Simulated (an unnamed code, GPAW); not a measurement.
**Polarisability and absorbance of two-dimensional MoSeS (model structure)**

A sheet has no bulk dielectric constant, so the results for MoSeS (model structure) are given per area. The structure is a model built here, which may or may not match a known phase. The cell is first relaxed with the unnamed code.

Program: GPAW 26.7.0. Level of theory: DFT, LDA, plane-wave PAW (GPAW data sets), scalar-relativistic, RPA, optical limit. Results are calculated unless marked as measured.

Most raw output is cut from this account.

### Step 1. The starting structure

The cell holds 3 atoms: 1 Mo, 1 Se and 1 S. Cell: a = 3.277 Å, b = 3.277 Å, c = 30.191 Å, α = 90.0°, β = 90.0°, γ = 60.0°. The S of the upper face replaced by Se in a single layer of MoS2. Vacuum lies along c. The height across the vacuum is the one that the program set for its solve, not the one typed.

### Step 2. Relaxation

Spectra hang on bond lengths, so the cell is first brought to its minimum.

This step: DFT, LDA, plane-wave PAW, default files, scalar-relativistic, relaxation (unnamed code).

input.yaml reads:

```yaml
crystal:
  lattice:
    - [3.2771978011, 0.0, 0.0]
    - [1.6385989006, 2.838136549, 0.0]
    - [0.0, 0.0, 19.08115]
  atoms:
    - { symbol: Mo, position: [0.6666666667, 0.6666666667, 0.50016713] }
    - { symbol: Se, position: [0.0, 0.0, 0.58373247] }
    - { symbol: S, position: [0.0, 0.0, 0.41626753] }
  periodic: [true, true, false]
kpoints:
  mp_grid: { grid: [8, 8, 1] }
scf:
  occupations: { method: fermi_dirac, width: 0.05 }
hamiltonian:
  xc: lda
output:
  forces: true
  stress: true
  write_density: true
  write_potential: true
  elf: true
  volumetric_format: npy
relax:
  f_tol: 0.02
  max_steps: 50
  cell: {}
```

The run is started by

```console
$ dft run input.yaml --threads 1 --pin off --max-ram 4096MiB --backend cpu --events-out ev --progress --plain --runs-dir out
```

The job ended after 23 s (1 thread of Intel Xeon Platinum 8488C (Sapphire Rapids), shared host; peak memory 0.5 GiB).

With the open boundary the program solves in a cell lengthened to 30.2 Å along the normal; volumes below are of that cell.

Relaxation path:

| step | energy less that of the first step (eV) | largest force component (eV/Å) | volume (Å³) |
| --- | --- | --- | --- |
| 1 | 0.0000 | 2.3933 | 280.81 |
| 2 | -0.1684 | 1.1583 | 261.09 |
| 3 | -0.1955 | 0.0688 | 265.37 |
| 4 | -0.1959 | 0.0044 | 264.68 |
| 5* | -0.1955 | 0.0046 | 264.68 |

Relaxation steps marked * repeat the geometry before them on a plane-wave basis chosen anew for their cell, so energy and pressure can jump there.

Forces are held to the 6 operations that the run works with; a distortion that breaks them can't arise in this run.

| cell as run | before | after | change |
| --- | --- | --- | --- |
| a (Å) | 3.277 | 3.182 | -2.9 % |
| b (Å) | 3.277 | 3.182 | -2.9 % |

The atoms that moved most (Å, along periodic axes as changes of fractional coordinates times the final cell, across vacuum about the mean position):

| atom | dx | dy | dz | length |
| --- | --- | --- | --- | --- |
| Mo1 | 0.000 | 0.000 | -0.059 | 0.059 |
| Se2 | 0.000 | 0.000 | 0.036 | 0.036 |
| S3 | 0.000 | 0.000 | 0.023 | 0.023 |

Final coordinates:

```xyz
3
Lattice="3.1817 0.0000 0.0000 1.5908 2.7554 0.0000 0.0000 0.0000 30.1908" Properties=species:S:1:pos:R:3
Mo    3.1817    1.8369    9.4845
Se    0.0000    0.0000   11.1743
S     0.0000    0.0000    7.9660
```

The relaxation ends with a largest force component of 0.0046 eV/Å.

### Step 3. Ground state

First the ground state: is it a metal or has it a gap?

This step: DFT, LDA, plane-wave PAW (GPAW data sets), scalar-relativistic, ground state (GPAW 26.7.0).

The cell differs from the one that the last finished run ended in (c 30.191 → 19.081 Å).

gs.py reads:

```python
from ase import Atoms
from ase.dft.bandgap import bandgap
from gpaw import GPAW, PW, FermiDirac

atoms = Atoms(['Mo', 'Se', 'S'],
              cell=[[3.181672250579, 0.000000000000, 0.000000000000],
                    [1.590836125290, 2.755408995518, 0.000000000000],
                    [0.000000000000, 0.000000000000, 19.081150000000]],
              scaled_positions=[[0.666666666667, 0.666666666667, 0.495511252500],
                                [1.000000000000, 1.000000000000, 0.584070136700],
                                [1.000000000000, 1.000000000000, 0.415929863300]],
              pbc=[True, True, False])
atoms.calc = GPAW(mode=PW(500), xc='LDA', kpts={'size': (8, 8, 1), 'gamma': True},
                  occupations=FermiDirac(0.05), maxiter=150, txt='gs.txt')
print('energy (eV)', atoms.get_potential_energy())
print('Fermi level (eV)', atoms.calc.get_fermi_level())
print('valence electrons', atoms.calc.get_number_of_electrons())
print('gap (eV)', bandgap(atoms.calc, output=None)[0])
print('direct gap (eV)', bandgap(atoms.calc, direct=True, output=None)[0])
atoms.calc.write('gs.gpw')
```

The run is started by

```console
$ OMP_NUM_THREADS=1 python gs.py
```

This step gave:

- energy: -23.80 eV
- Fermi energy: -0.4968 eV
- gap on the k-mesh: 1.946 eV
- direct gap on the mesh: 1.999 eV
- electrons: 26

There is a gap, 1.95 eV on this mesh (points off the mesh can give less), so no carriers' term is needed.

### Step 4. Bands for the response

The response needs many more empty bands than the density does.

This step: DFT, LDA, plane-wave PAW (GPAW data sets), scalar-relativistic, bands at fixed density (GPAW 26.7.0).

nscf.py reads:

```python
from ase.dft.bandgap import bandgap
from gpaw import GPAW, FermiDirac

calc = GPAW('gs.gpw').fixed_density(kpts={'size': (24, 24, 1), 'gamma': True}, nbands=51, convergence={'bands': 45},
                                    occupations=FermiDirac(0.001), txt='nscf.txt')
print('gap (eV)', bandgap(calc, output=None)[0])
print('direct gap (eV)', bandgap(calc, direct=True, output=None)[0])
print('top band over the Fermi level (eV)', min(calc.get_eigenvalues(kpt=k)[44] for k in range(len(calc.get_ibz_k_points()))) - calc.get_fermi_level())
calc.write('full.gpw', mode='all')
```

The run is started by

```console
$ OMP_NUM_THREADS=1 python nscf.py
```

Read-outs, printed or worked out from the files:

* gap on the k-mesh: 1.737 eV
* direct gap on the mesh: 1.737 eV

### Step 5. Dielectric function, RPA

Transitions between filled and empty bands, summed over the zone, give the optical response, so mesh, band count and broadening shape it.

The induced potential is part of this response.

This step: DFT, LDA, plane-wave PAW (GPAW data sets), scalar-relativistic, RPA, optical limit (GPAW 26.7.0).

df.py reads:

```python
from gpaw.response.df import DielectricFunction

df = DielectricFunction('full.gpw', frequencies={'type': 'nonlinear', 'domega0': 0.03, 'omega2': 8},
                        ecut=50,
                        eta=0.2,
                        nbands=45,
                        truncation='2D',
                        txt='df.txt')
for direction in ['x', 'z']:
    df.get_polarizability(xc='RPA', direction=direction, filename=f'df_{direction}.csv')
```

The run is started by

```console
$ OMP_NUM_THREADS=1 python df.py
```

This step gave:

```
static polarisability along x : 6.585 Å
strongest absorbance peak     : 3.185 eV
peak absorbance               : 18.09 %
```

Values under the direct gap are tails of Lorentzian lines. Table of absorbance of the free sheet, E ∥ x by photon energy; read off at these points:

photon energy (eV), absorbance of the free sheet, E ∥ x (%) and a bar:
```
     0.00        0.0 
     0.50        0.0 
     1.00        0.2 
     1.50        0.8 #
     2.00        3.6 ######
     2.50       10.3 #################
     3.00       16.5 ###########################
     3.18       18.1 ##############################
     3.50       16.5 ###########################
     4.00       16.1 ###########################
     4.50       14.4 ########################
     5.00       13.5 ######################
     5.50       11.9 ####################
     6.00       12.6 #####################
     6.33       13.3 ######################
     6.50       12.7 #####################
     7.00        8.6 ##############
     7.50        7.7 #############
     8.00        7.0 ############
     8.50        7.9 #############
     9.00        7.6 #############
     9.50        8.7 ###############
    10.00       11.2 ###################
    10.50       13.1 ######################
    11.00       11.8 ####################
    11.50       10.5 #################
    12.00        9.6 ################
    12.50        8.0 #############
    13.00        8.2 ##############
    13.50        7.9 #############
    14.00        6.7 ###########
    14.50        7.0 ############
    15.00        6.2 ##########
    15.50        6.0 ##########
    16.00        5.4 #########
    16.50        4.5 ########
    17.00        4.3 #######
```

Values under the direct gap are tails of Lorentzian lines. Im polarisability per area against photon energy; read off at these points:

| photon energy (eV) | E ∥ x (Å) | E ∥ z (Å) |
| --- | --- | --- |
| 0.00 | 0 | 0 |
| 0.50 | 0.126 | 3.2e-4 |
| 1.00 | 0.322 | 6.7e-4 |
| 1.50 | 0.889 | 0.00109 |
| 2.00 | 2.97 | 0.00176 |
| 2.50 | 7.32 | 0.00370 |
| 3.00 | 10.5 | 0.00949 |
| 3.14 | 11.1 | 0.0109 |
| 3.50 | 8.96 | 0.0121 |
| 4.00 | 7.59 | 0.0138 |
| 4.50 | 5.92 | 0.0208 |
| 5.00 | 4.94 | 0.0208 |
| 5.50 | 3.89 | 0.0212 |
| 6.00 | 3.78 | 0.0363 |
| 6.50 | 3.53 | 0.0507 |
| 7.00 | 2.12 | 0.0526 |
| 7.50 | 1.75 | 0.0599 |
| 8.00 | 1.48 | 0.0689 |
| 8.50 | 1.58 | 0.0787 |
| 9.00 | 1.43 | 0.0930 |
| 9.50 | 1.59 | 0.0835 |
| 10.00 | 1.98 | 0.0848 |
| 10.50 | 2.26 | 0.0898 |
| 11.00 | 1.93 | 0.0977 |
| 11.50 | 1.61 | 0.114 |
| 12.00 | 1.40 | 0.116 |
| 12.50 | 1.10 | 0.123 |
| 13.00 | 1.08 | 0.131 |
| 13.50 | 1.01 | 0.138 |
| 14.00 | 0.807 | 0.154 |
| 14.50 | 0.820 | 0.162 |
| 15.00 | 0.695 | 0.180 |
| 15.50 | 0.644 | 0.209 |
| 16.00 | 0.563 | 0.202 |
| 16.50 | 0.454 | 0.230 |
| 17.00 | 0.419 | 0.238 |

Re polarisability per area against photon energy:

| photon energy (eV) | E ∥ x (Å) | E ∥ z (Å) |
| --- | --- | --- |
| 0.0 | 6.58 | 0.392 |
| 0.5 | 6.73 | 0.392 |
| 1.0 | 7.25 | 0.393 |
| 1.5 | 8.44 | 0.395 |
| 2.0 | 9.55 | 0.399 |
| 2.5 | 10.2 | 0.404 |
| 3.0 | 6.26 | 0.409 |
| 3.5 | 1.53 | 0.409 |
| 4.0 | 0.114 | 0.415 |
| 4.5 | -1.26 | 0.419 |
| 5.0 | -1.14 | 0.420 |
| 5.5 | -0.970 | 0.431 |
| 6.0 | -1.09 | 0.444 |
| 6.5 | -1.87 | 0.443 |
| 7.0 | -1.94 | 0.442 |
| 7.5 | -1.24 | 0.447 |
| 8.0 | -0.959 | 0.451 |
| 8.5 | -0.528 | 0.457 |
| 9.0 | -0.420 | 0.446 |
| 9.5 | -0.210 | 0.445 |
| 10.0 | -0.0569 | 0.453 |
| 10.5 | -0.635 | 0.460 |
| 11.0 | -1.000 | 0.474 |
| 11.5 | -1.09 | 0.481 |
| 12.0 | -1.17 | 0.479 |
| 12.5 | -1.07 | 0.491 |
| 13.0 | -0.989 | 0.501 |
| 13.5 | -1.04 | 0.509 |
| 14.0 | -0.950 | 0.525 |
| 14.5 | -0.905 | 0.529 |
| 15.0 | -0.897 | 0.552 |
| 15.5 | -0.863 | 0.552 |
| 16.0 | -0.837 | 0.565 |
| 16.5 | -0.791 | 0.584 |
| 17.0 | -0.649 | 0.601 |

The most distinct maxima of the absorbance of the free sheet, E ∥ x lie at 3.18 and 10.45 eV, the highest at 3.18 eV. 

### Step 6. Results

```
static polarisability along x : 6.58 Å
strongest absorbance peak     : 3.19 eV
peak absorbance               : 18.1 %
```

**Reading.** At this level (LDA, RPA) the MoSeS sheet has a static in-plane polarisability of 6.58 Å and absorbs 5.8 % of green light at normal incidence. In the base run the highest peak of the absorbance is 18.1 % of normally incident light, at 3.19 eV (E ∥ x, up to 17 eV). On the mesh the gap is 1.74 eV and the least direct gap 1.74 eV. Excitons and phonon-assisted transitions are missing; LDA gaps are as a rule too small, which pulls the onset down and the polarisability up. The sum runs over mesh points, so small or evenly spaced maxima can still be ripples of the mesh. The curves end at 17 eV, about where the summed bands run out. GPAW gives the polarisability directly, with the Coulomb interaction cut off across the sheet. In this version of GPAW the matrix elements of the optical limit are incomplete, which can lower ε − 1 by up to a tenth where first-row anions or d states rule, and shift it by more in d metals.

[Machine, clock and banner lines and Python warnings are left out of the logs.]

[Logs are printed without paths, hosts, clocks, repeated set-up lines and the standing remarks that a program may print on its own settings, such as how far it seeks lower states.]

[Hosts, paths, dates, database ids (printed as entryN), source tags and the programs' standing remarks are cut or masked in the printed files.]
